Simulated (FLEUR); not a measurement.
# InNi2SbO6: which magnetic order is lowest

Does InNi2SbO6 prefer parallel or opposed moments?

Method: PBE with U = 6 eV on Ni d; all-electron FLAPW, Dirac cores, scalar-relativistic bands, in FLEUR MaX-R8.1.

**Measured values to reproduce.**

For Ni2InSbO6, trigonal corundum-related Ni3TeO6 type (solid state reaction powder, 1.7 K), “Spin and Dipole Ordering in Ni2InSbO6 and Ni2ScSbO6 with corundum-related structure” (2013, arxiv:1304.0474) gives, by neutron powder diffraction: moment (ordered Ni moment, helical model, equal on both Ni sites) 1.89 ± 0.05 μB [refined within an incommensurate spiral model; moment direction in the basal plane not …].

Report form: the programs' logs are mostly left out.

## (1) The starting structure

It takes space group R3 (No. 146, trigonal). Conventional cell: a = 5.286 Å, b = 5.286 Å, c = 14.240 Å, α = 90.00°, β = 90.00°, γ = 120.00°. Nearest to In lie 6 O at 2.13 to 2.29 Å. Nearest to Ni lie 6 O at 2.05 to 2.15 Å. Ni has 6 O at 2.08 to 2.16 Å nearest. Nearest to Sb lie 6 O at 2.00 to 2.06 Å. O has 1 Sb at 2.00 Å and 2 Ni at 2.08 to 2.15 Å and 1 In at 2.29 Å nearest. O has 2 Ni at 2.05 to 2.16 Å and 1 Sb at 2.06 Å and 1 In at 2.13 Å nearest. Farther neighbours and most contacts between anions are not listed.

As a file:

```
In Ni Sb O
1.0
     2.64315    1.52603    4.74667
    -2.64315    1.52603    4.74667
     0.00000   -3.05205    4.74667
In Ni Sb O
1 2 1 6
Direct
  0.20568 0.20568 0.20568
  0.99837 0.99837 0.99837
  0.49317 0.49317 0.49317
  0.69595 0.69595 0.69595
  0.78646 0.08386 0.41287
  0.08386 0.41287 0.78646
  0.41287 0.78646 0.08386
  0.30214 0.88285 0.61504
  0.88285 0.61504 0.30214
  0.61504 0.30214 0.88285
```

The cell comes from a database of computed structures and need not be the stable phase.

## (2) Order 1, typed as ferro ++

The parallel start comes first: it shows whether parallel moments hold. The U counters the self-interaction that shrinks the moments of a localised shell.

inpgen writes inp.xml from crystal.txt; cutoffs, mixing, functional, smearing and local orbitals are then set in the file. The k list default-1 (kpts.xml, not shown) is a Γ-centred 6×6×6 mesh; where the ranks do not divide the number of points, some are split in two of half the weight.

The input, inp.xml:

```
<?xml version="1.0" encoding="UTF-8" standalone="no"?>
<fleurInput fleurInputVersion="0.39">
   <comment>
      InNi2SbO6
   </comment>
   <calculationSetup>
      <cutoffs Kmax="4.4" Gmax="13.2" GmaxXC="13.2" numbands="0"/>
      <scfLoop itmax="120" minDistance="0.0001" maxIterBroyd="15" imix="Anderson" alpha="0.05" precondParam="0.0" spinf="2.0" sdNocoIR="T"/>
      <coreElectrons ctail="T" frcor="F" kcrel="0" coretail_lmax="0"/>
      <xcFunctional name="pbe" relativisticCorrections="F"/>
      <magnetism jspins="2"/>
      <soc l_soc="F" theta="0.0" phi="0.0" spav="F"/>
      <expertModes spex="0" secvar="F"/>
      <geometryOptimization l_f="F" forcealpha="1.0" forcemix="BFGS" epsdisp="0.00001" epsforce="0.00001"/>
      <ldaU l_linMix="F" mixParam="0.05" spinf="1.0"/>
   </calculationSetup>
   <cell>
      <bzIntegration valenceElectrons="100.0" mode="hist" fermiSmearingEnergy="0.00183747">
         <kPointListSelection listName="default-1"/>
         <xi:include xmlns:xi="http://www.w3.org/2001/XInclude" href="kpts.xml"> </xi:include>
      </bzIntegration>
      <xi:include xmlns:xi="http://www.w3.org/2001/XInclude" href="sym.xml"> </xi:include>
      <bulkLattice scale="1.0">
         <bravaisMatrix>
            <row-1>    4.9948372354576973     2.8837706224445014     8.9699020975136996</row-1>
            <row-2>   -4.9948372354576973     2.8837706224445014     8.9699020975136996</row-2>
            <row-3>    0.0000000000000000    -5.7675412449078998     8.9699020975136996</row-3>
         </bravaisMatrix>
      </bulkLattice>
   </cell>
   <atomSpecies>
      <species name="Indium (In)" element="In" atomicNumber="49">
         <mtSphere radius="2.59" gridPoints="857" logIncrement="0.015"/>
         <atomicCutoffs lmax="10" lnonsphr="8"/>
         <electronConfig flipSpins="F">
            <coreConfig>(1s1/2) (2s1/2) (2p1/2) (2p3/2) (3s1/2) (3p1/2) (3p3/2) (4s1/2) (3d3/2) (3d5/2) (4p1/2) (4p3/2)</coreConfig>
            <valenceConfig>(5s1/2) (4d3/2) (4d5/2) (5p1/2) (5p3/2)</valenceConfig>
            <stateOccupation state="(5p1/2)" spinUp="0.166667" spinDown="0.166667"/>
            <stateOccupation state="(5p3/2)" spinUp="0.333333" spinDown="0.333333"/>
         </electronConfig>
         <energyParameters s="5" p="5" d="5" f="4"/>
         <lo type="SCLO" l="2" n="4" eDeriv="0"/>
      </species>
      <species name="Nickel (Ni2.001" element="Ni" atomicNumber="28">
         <mtSphere radius="2.45" gridPoints="811" logIncrement="0.015"/>
         <atomicCutoffs lmax="10" lnonsphr="8"/>
         <electronConfig flipSpins="F">
            <coreConfig>(1s1/2) (2s1/2) (2p1/2) (2p3/2)</coreConfig>
            <valenceConfig>(3s1/2) (3p1/2) (3p3/2) (4s1/2) (3d3/2) (3d5/2)</valenceConfig>
            <stateOccupation state="(3d3/2)" spinUp="2.0" spinDown="1.2"/>
            <stateOccupation state="(3d5/2)" spinUp="3.0" spinDown="1.8"/>
         </electronConfig>
         <energyParameters s="4" p="4" d="3" f="4"/>
         <ldaU l="2" U="6.0" J="0.0" l_amf="F"/>
         <lo type="SCLO" l="0" n="3" eDeriv="0"/>
         <lo type="SCLO" l="1" n="3" eDeriv="0"/>
      </species>
      <species name="Antimony (Sb)" element="Sb" atomicNumber="51">
         <mtSphere radius="2.36" gridPoints="781" logIncrement="0.016"/>
         <atomicCutoffs lmax="8" lnonsphr="6"/>
         <electronConfig flipSpins="F">
            <coreConfig>(1s1/2) (2s1/2) (2p1/2) (2p3/2) (3s1/2) (3p1/2) (3p3/2) (4s1/2) (3d3/2) (3d5/2) (4p1/2) (4p3/2)</coreConfig>
            <valenceConfig>(5s1/2) (4d3/2) (4d5/2) (5p1/2) (5p3/2)</valenceConfig>
            <stateOccupation state="(5p1/2)" spinUp="0.500000" spinDown="0.500000"/>
            <stateOccupation state="(5p3/2)" spinUp="1.000000" spinDown="1.000000"/>
         </electronConfig>
         <energyParameters s="5" p="5" d="5" f="4"/>
         <lo type="SCLO" l="2" n="4" eDeriv="0"/>
      </species>
      <species name="Oxygen (O)" element="O" atomicNumber="8">
         <mtSphere radius="1.33" gridPoints="441" logIncrement="0.024"/>
         <atomicCutoffs lmax="6" lnonsphr="4"/>
         <electronConfig flipSpins="F">
            <coreConfig>(1s1/2)</coreConfig>
            <valenceConfig>(2s1/2) (2p1/2) (2p3/2)</valenceConfig>
            <stateOccupation state="(2p1/2)" spinUp="0.666667" spinDown="0.666667"/>
            <stateOccupation state="(2p3/2)" spinUp="1.333333" spinDown="1.333333"/>
         </electronConfig>
         <energyParameters s="2" p="2" d="3" f="4"/>
      </species>
   </atomSpecies>
   <atomGroups>
      <atomGroup species="Indium (In)">
         <relPos label="                   1">.2056830000 .2056830000 .2056830000</relPos>
         <force calculate="T" relaxXYZ="TTT"/>
      </atomGroup>
      <atomGroup species="Nickel (Ni2.001">
         <relPos label="                   2">-.0016320000 -.0016320000 -.0016320000</relPos>
         <force calculate="T" relaxXYZ="TTT"/>
      </atomGroup>
      <atomGroup species="Nickel (Ni2.001">
         <relPos label="                   3">.4931743300 .4931743300 .4931743300</relPos>
         <force calculate="T" relaxXYZ="TTT"/>
      </atomGroup>
      <atomGroup species="Antimony (Sb)">
         <relPos label="                   4">-.3040490000 -.3040490000 -.3040490000</relPos>
         <force calculate="T" relaxXYZ="TTT"/>
      </atomGroup>
      <atomGroup species="Oxygen (O)">
         <relPos label="                   5">-.2135420000 .0838620000 .4128670000</relPos>
         <relPos label="                   6">.0838620000 .4128670000 -.2135420000</relPos>
         <relPos label="                   7">.4128670000 -.2135420000 .0838620000</relPos>
         <force calculate="T" relaxXYZ="TTT"/>
      </atomGroup>
      <atomGroup species="Oxygen (O)">
         <relPos label="                   8">.3021400000 -.1171500000 -.3849550000</relPos>
         <relPos label="                   9">-.1171500000 -.3849550000 .3021400000</relPos>
         <relPos label="                  10">-.3849550000 .3021400000 -.1171500000</relPos>
         <force calculate="T" relaxXYZ="TTT"/>
      </atomGroup>
   </atomGroups>
   <output dos="F" band="F" slice="F">
      <bandDOS minEnergy="-.5*Htr" maxEnergy="0.5*Htr" sigma="0.015" storeEVData="T"/>
      <plotting iplot="0" polar="F">
         <plot TwoD="T" vec1="  1.0  0.0  0.0" vec2="  0.0  1.0  0.0" vec3="  0.0  0.0  1.0" zero="  0.0  0.0  0.0" file="plot"/>
      </plotting>
      <moessbauerParams electricFieldGradient="F" isomerShift="F" coreHyperfine="F" valenceHyperfine="F"/>
   </output>
</fleurInput>
```

The input, crystal.txt:

```
InNi2SbO6
&input film=F cartesian=F /
2.64315403721  1.52602569489  4.74666777410
-2.64315403721  1.52602569489  4.74666777410
0.00000000000  -3.05205138979  4.74666777410
1.8897261246
1.0 1.0 1.0

10
49 0.20568300000  0.20568300000  0.20568300000
28 0.99836800000  0.99836800000  0.99836800000 : 2.001
28 0.49317433000  0.49317433000  0.49317433000 : 2.001
51 0.69595100000  0.69595100000  0.69595100000
8 0.78645800000  0.08386200000  0.41286700000
8 0.08386200000  0.41286700000  0.78645800000
8 0.41286700000  0.78645800000  0.08386200000
8 0.30214000000  0.88285000000  0.61504500000
8 0.88285000000  0.61504500000  0.30214000000
8 0.61504500000  0.30214000000  0.88285000000

&kpt div1=6 div2=6 div3=6 gamma=T /
```

Run with:

```
> OMP_NUM_THREADS=1 inpgen -f crystal.txt > inpgen.log  # inp.xml is then edited as shown
> OMP_NUM_THREADS=1 mpirun -n 4 fleur_MPI > fleur.log
```

Run time: 17 min. Hardware: 4 MPI ranks of AMD EPYC 7R13 (Zen 3), shared host; peak memory 0.97 GiB; 67 min of CPU time.

Spin moment in the muffin-tin sphere by atom:

```csv
atom,spin moment in the muffin-tin sphere (μB)
In1,0.00
Ni2,1.78
Ni3,1.78
Sb4,0.00
O5,0.05
O6,0.05
O7,0.05
O8,0.06
O9,0.06
O10,0.06
```

Read from the output:

```yaml
free_energy: -431570.7579 eV
program_s_band_gap_on_this_mesh_in_a_metal_only_a_level_spacing: 1.270 eV
magnetization: 4 μB
final_state: ferromagnetic
```

After 42 cycles the largest moment stands at 1.78 μB.

## (3) Start 2: antiferro +-

An opposed order shows whether neighbours prefer unlike signs.

Changes to inp.xml since step 2:

```diff
@@ -57,2 +57,16 @@
       </species>
+      <species name="Nickel (Ni-2.001" element="Ni" atomicNumber="28">
+         <mtSphere radius="2.45" gridPoints="811" logIncrement="0.015"/>
+         <atomicCutoffs lmax="10" lnonsphr="8"/>
+         <electronConfig flipSpins="F">
+            <coreConfig>(1s1/2) (2s1/2) (2p1/2) (2p3/2)</coreConfig>
+            <valenceConfig>(3s1/2) (3p1/2) (3p3/2) (4s1/2) (3d3/2) (3d5/2)</valenceConfig>
+            <stateOccupation state="(3d3/2)" spinUp="1.2" spinDown="2.0"/>
+            <stateOccupation state="(3d5/2)" spinUp="1.8" spinDown="3.0"/>
+         </electronConfig>
+         <energyParameters s="4" p="4" d="3" f="4"/>
+         <ldaU l="2" U="6.0" J="0.0" l_amf="F"/>
+         <lo type="SCLO" l="0" n="3" eDeriv="0"/>
+         <lo type="SCLO" l="1" n="3" eDeriv="0"/>
+      </species>
       <species name="Antimony (Sb)" element="Sb" atomicNumber="51">
@@ -90,3 +104,3 @@
       </atomGroup>
-      <atomGroup species="Nickel (Ni2.001">
+      <atomGroup species="Nickel (Ni-2.001">
          <relPos label="                   3">.4931743300 .4931743300 .4931743300</relPos>
```

Changes to crystal.txt since step 2:

```diff
@@ -11,3 +11,3 @@
 28 0.99836800000  0.99836800000  0.99836800000 : 2.001
-28 0.49317433000  0.49317433000  0.49317433000 : 2.001
+28 0.49317433000  0.49317433000  0.49317433000 : -2.001
 51 0.69595100000  0.69595100000  0.69595100000
```

Wall time 18 min (4 MPI ranks); peak memory 0.97 GiB; 70 min of CPU time.

Spin moment in the muffin-tin sphere by atom:

```csv
atom,spin moment in the muffin-tin sphere (μB)
In1,0.00
Ni2,1.75
Ni3,-1.76
Sb4,0.00
O5,0.00
O6,0.00
O7,0.00
O8,0.00
O9,0.00
O10,0.00
```

Numbers from this step:

| Item | Value |
| --- | --- |
| free energy | -431570.7917 eV |
| program's band gap on this mesh (in a metal only a level spacing) | 1.592 eV |
| magnetization | 0 μB |
| final state | antiferromagnetic |

It lies 16.9 meV a seeded atom under the first start, and its largest moment is 1.76 μB against 1.78 μB.

## (4) Run 3 (no spin polarisation)

A spinless run shows what the cell costs with no moments; under a U that can hold a penalty on part-filled orbitals beside the lost exchange.

Changes to inp.xml since step 3:

```diff
@@ -10,3 +10,3 @@
       <xcFunctional name="pbe" relativisticCorrections="F"/>
-      <magnetism jspins="2"/>
+      <magnetism jspins="1"/>
       <soc l_soc="F" theta="0.0" phi="0.0" spav="F"/>
@@ -43,3 +43,3 @@
       </species>
-      <species name="Nickel (Ni2.001" element="Ni" atomicNumber="28">
+      <species name="Nickel (Ni)" element="Ni" atomicNumber="28">
          <mtSphere radius="2.45" gridPoints="811" logIncrement="0.015"/>
@@ -49,18 +49,4 @@
             <valenceConfig>(3s1/2) (3p1/2) (3p3/2) (4s1/2) (3d3/2) (3d5/2)</valenceConfig>
-            <stateOccupation state="(3d3/2)" spinUp="2.0" spinDown="1.2"/>
-            <stateOccupation state="(3d5/2)" spinUp="3.0" spinDown="1.8"/>
-         </electronConfig>
-         <energyParameters s="4" p="4" d="3" f="4"/>
-         <ldaU l="2" U="6.0" J="0.0" l_amf="F"/>
-         <lo type="SCLO" l="0" n="3" eDeriv="0"/>
-         <lo type="SCLO" l="1" n="3" eDeriv="0"/>
-      </species>
-      <species name="Nickel (Ni-2.001" element="Ni" atomicNumber="28">
-         <mtSphere radius="2.45" gridPoints="811" logIncrement="0.015"/>
-         <atomicCutoffs lmax="10" lnonsphr="8"/>
-         <electronConfig flipSpins="F">
-            <coreConfig>(1s1/2) (2s1/2) (2p1/2) (2p3/2)</coreConfig>
-            <valenceConfig>(3s1/2) (3p1/2) (3p3/2) (4s1/2) (3d3/2) (3d5/2)</valenceConfig>
-            <stateOccupation state="(3d3/2)" spinUp="1.2" spinDown="2.0"/>
-            <stateOccupation state="(3d5/2)" spinUp="1.8" spinDown="3.0"/>
+            <stateOccupation state="(3d3/2)" spinUp="1.600000" spinDown="1.600000"/>
+            <stateOccupation state="(3d5/2)" spinUp="2.400000" spinDown="2.400000"/>
          </electronConfig>
@@ -100,3 +86,3 @@
       </atomGroup>
-      <atomGroup species="Nickel (Ni2.001">
+      <atomGroup species="Nickel (Ni)">
          <relPos label="                   2">-.0016320000 -.0016320000 -.0016320000</relPos>
@@ -104,3 +90,3 @@
       </atomGroup>
-      <atomGroup species="Nickel (Ni-2.001">
+      <atomGroup species="Nickel (Ni)">
          <relPos label="                   3">.4931743300 .4931743300 .4931743300</relPos>
```

Changes to crystal.txt since step 3:

```diff
@@ -10,4 +10,4 @@
 49 0.20568300000  0.20568300000  0.20568300000
-28 0.99836800000  0.99836800000  0.99836800000 : 2.001
-28 0.49317433000  0.49317433000  0.49317433000 : -2.001
+28 0.99836800000  0.99836800000  0.99836800000
+28 0.49317433000  0.49317433000  0.49317433000
 51 0.69595100000  0.69595100000  0.69595100000
```

Elapsed: 24 min, on 4 MPI ranks; peak memory 0.69 GiB; 1.6 h of CPU time.

Numbers from this step:

```yaml
free_energy: -431566.5760 eV
program_s_band_gap_on_this_mesh_in_a_metal_only_a_level_spacing: 0.02544 eV
final_state: non-magnetic (no spin polarisation)
```

It lies 2091 meV a seeded atom over the first start.

## (5) The states side by side

Free energies are divided by the number of seeded atoms.

Orders:

```csv
start,final state,typed order kept,energy over the lowest (meV a seeded atom),largest sphere moment (μB),net moment (μB a primitive cell),mesh matched,CPU time (s)
ferro ++,ferromagnetic,yes,16.9,1.785,4,yes,4026
antiferro +-,antiferromagnetic,yes,0,1.761,0,yes,4203
no spin polarisation,non-magnetic,-,2108,0,0,yes,5668
```

## (6) What came out

- lowest state found: antiferromagnetic (typed antiferro +-)
- largest site spin moment: 1.76 μB
- next finished state: ferromagnetic, 16.9 meV a seeded atom higher
- spinless run over the lowest (under a U no clean measure of the moments): 2108 meV a seeded atom

The lowest state found is antiferromagnetic, reached from the start antiferro +-, with moments up to 1.76 μB. The next finished state costs 17 meV a seeded atom. Under a U a spinless run can be left with part-filled orbitals, which the U penalises, or fall into a low-spin state, so its energy is no clean measure of what the moments gain. Only 3 starts were tried; other patterns of signs, canted and longer-period orders were not. Computed site moments are spin alone, inside the muffin-tin sphere; measured ones also hold the orbital part and what lies outside the sphere, and fluctuations can lower them.

Computed beside measured:

```
        quantity  measured  PBE with U = 6 eV on Ni d
moment (Ni) (μB)      1.89              1.76 (-6.8 %)
```

Measured values from arxiv:1304.0474 (2013).

How well it matches: The moment is off by -6.8 %. No cell relaxation is part of this session.

[Logs and program files are shortened in this print: banners, set-up blocks, solver, clock and traceback lines can be left out without a mark of their own.]

[Logs are printed without paths, hosts, clocks, repeated set-up lines and the standing remarks that a program may print on its own settings, such as how far it seeks lower states.]

[Hosts, paths, dates, database ids (printed as entryN), source tags and the programs' standing remarks are cut or masked in the printed files.]

[Where a cell is said to come from a database of computed structures, the database is the Materials Project.]
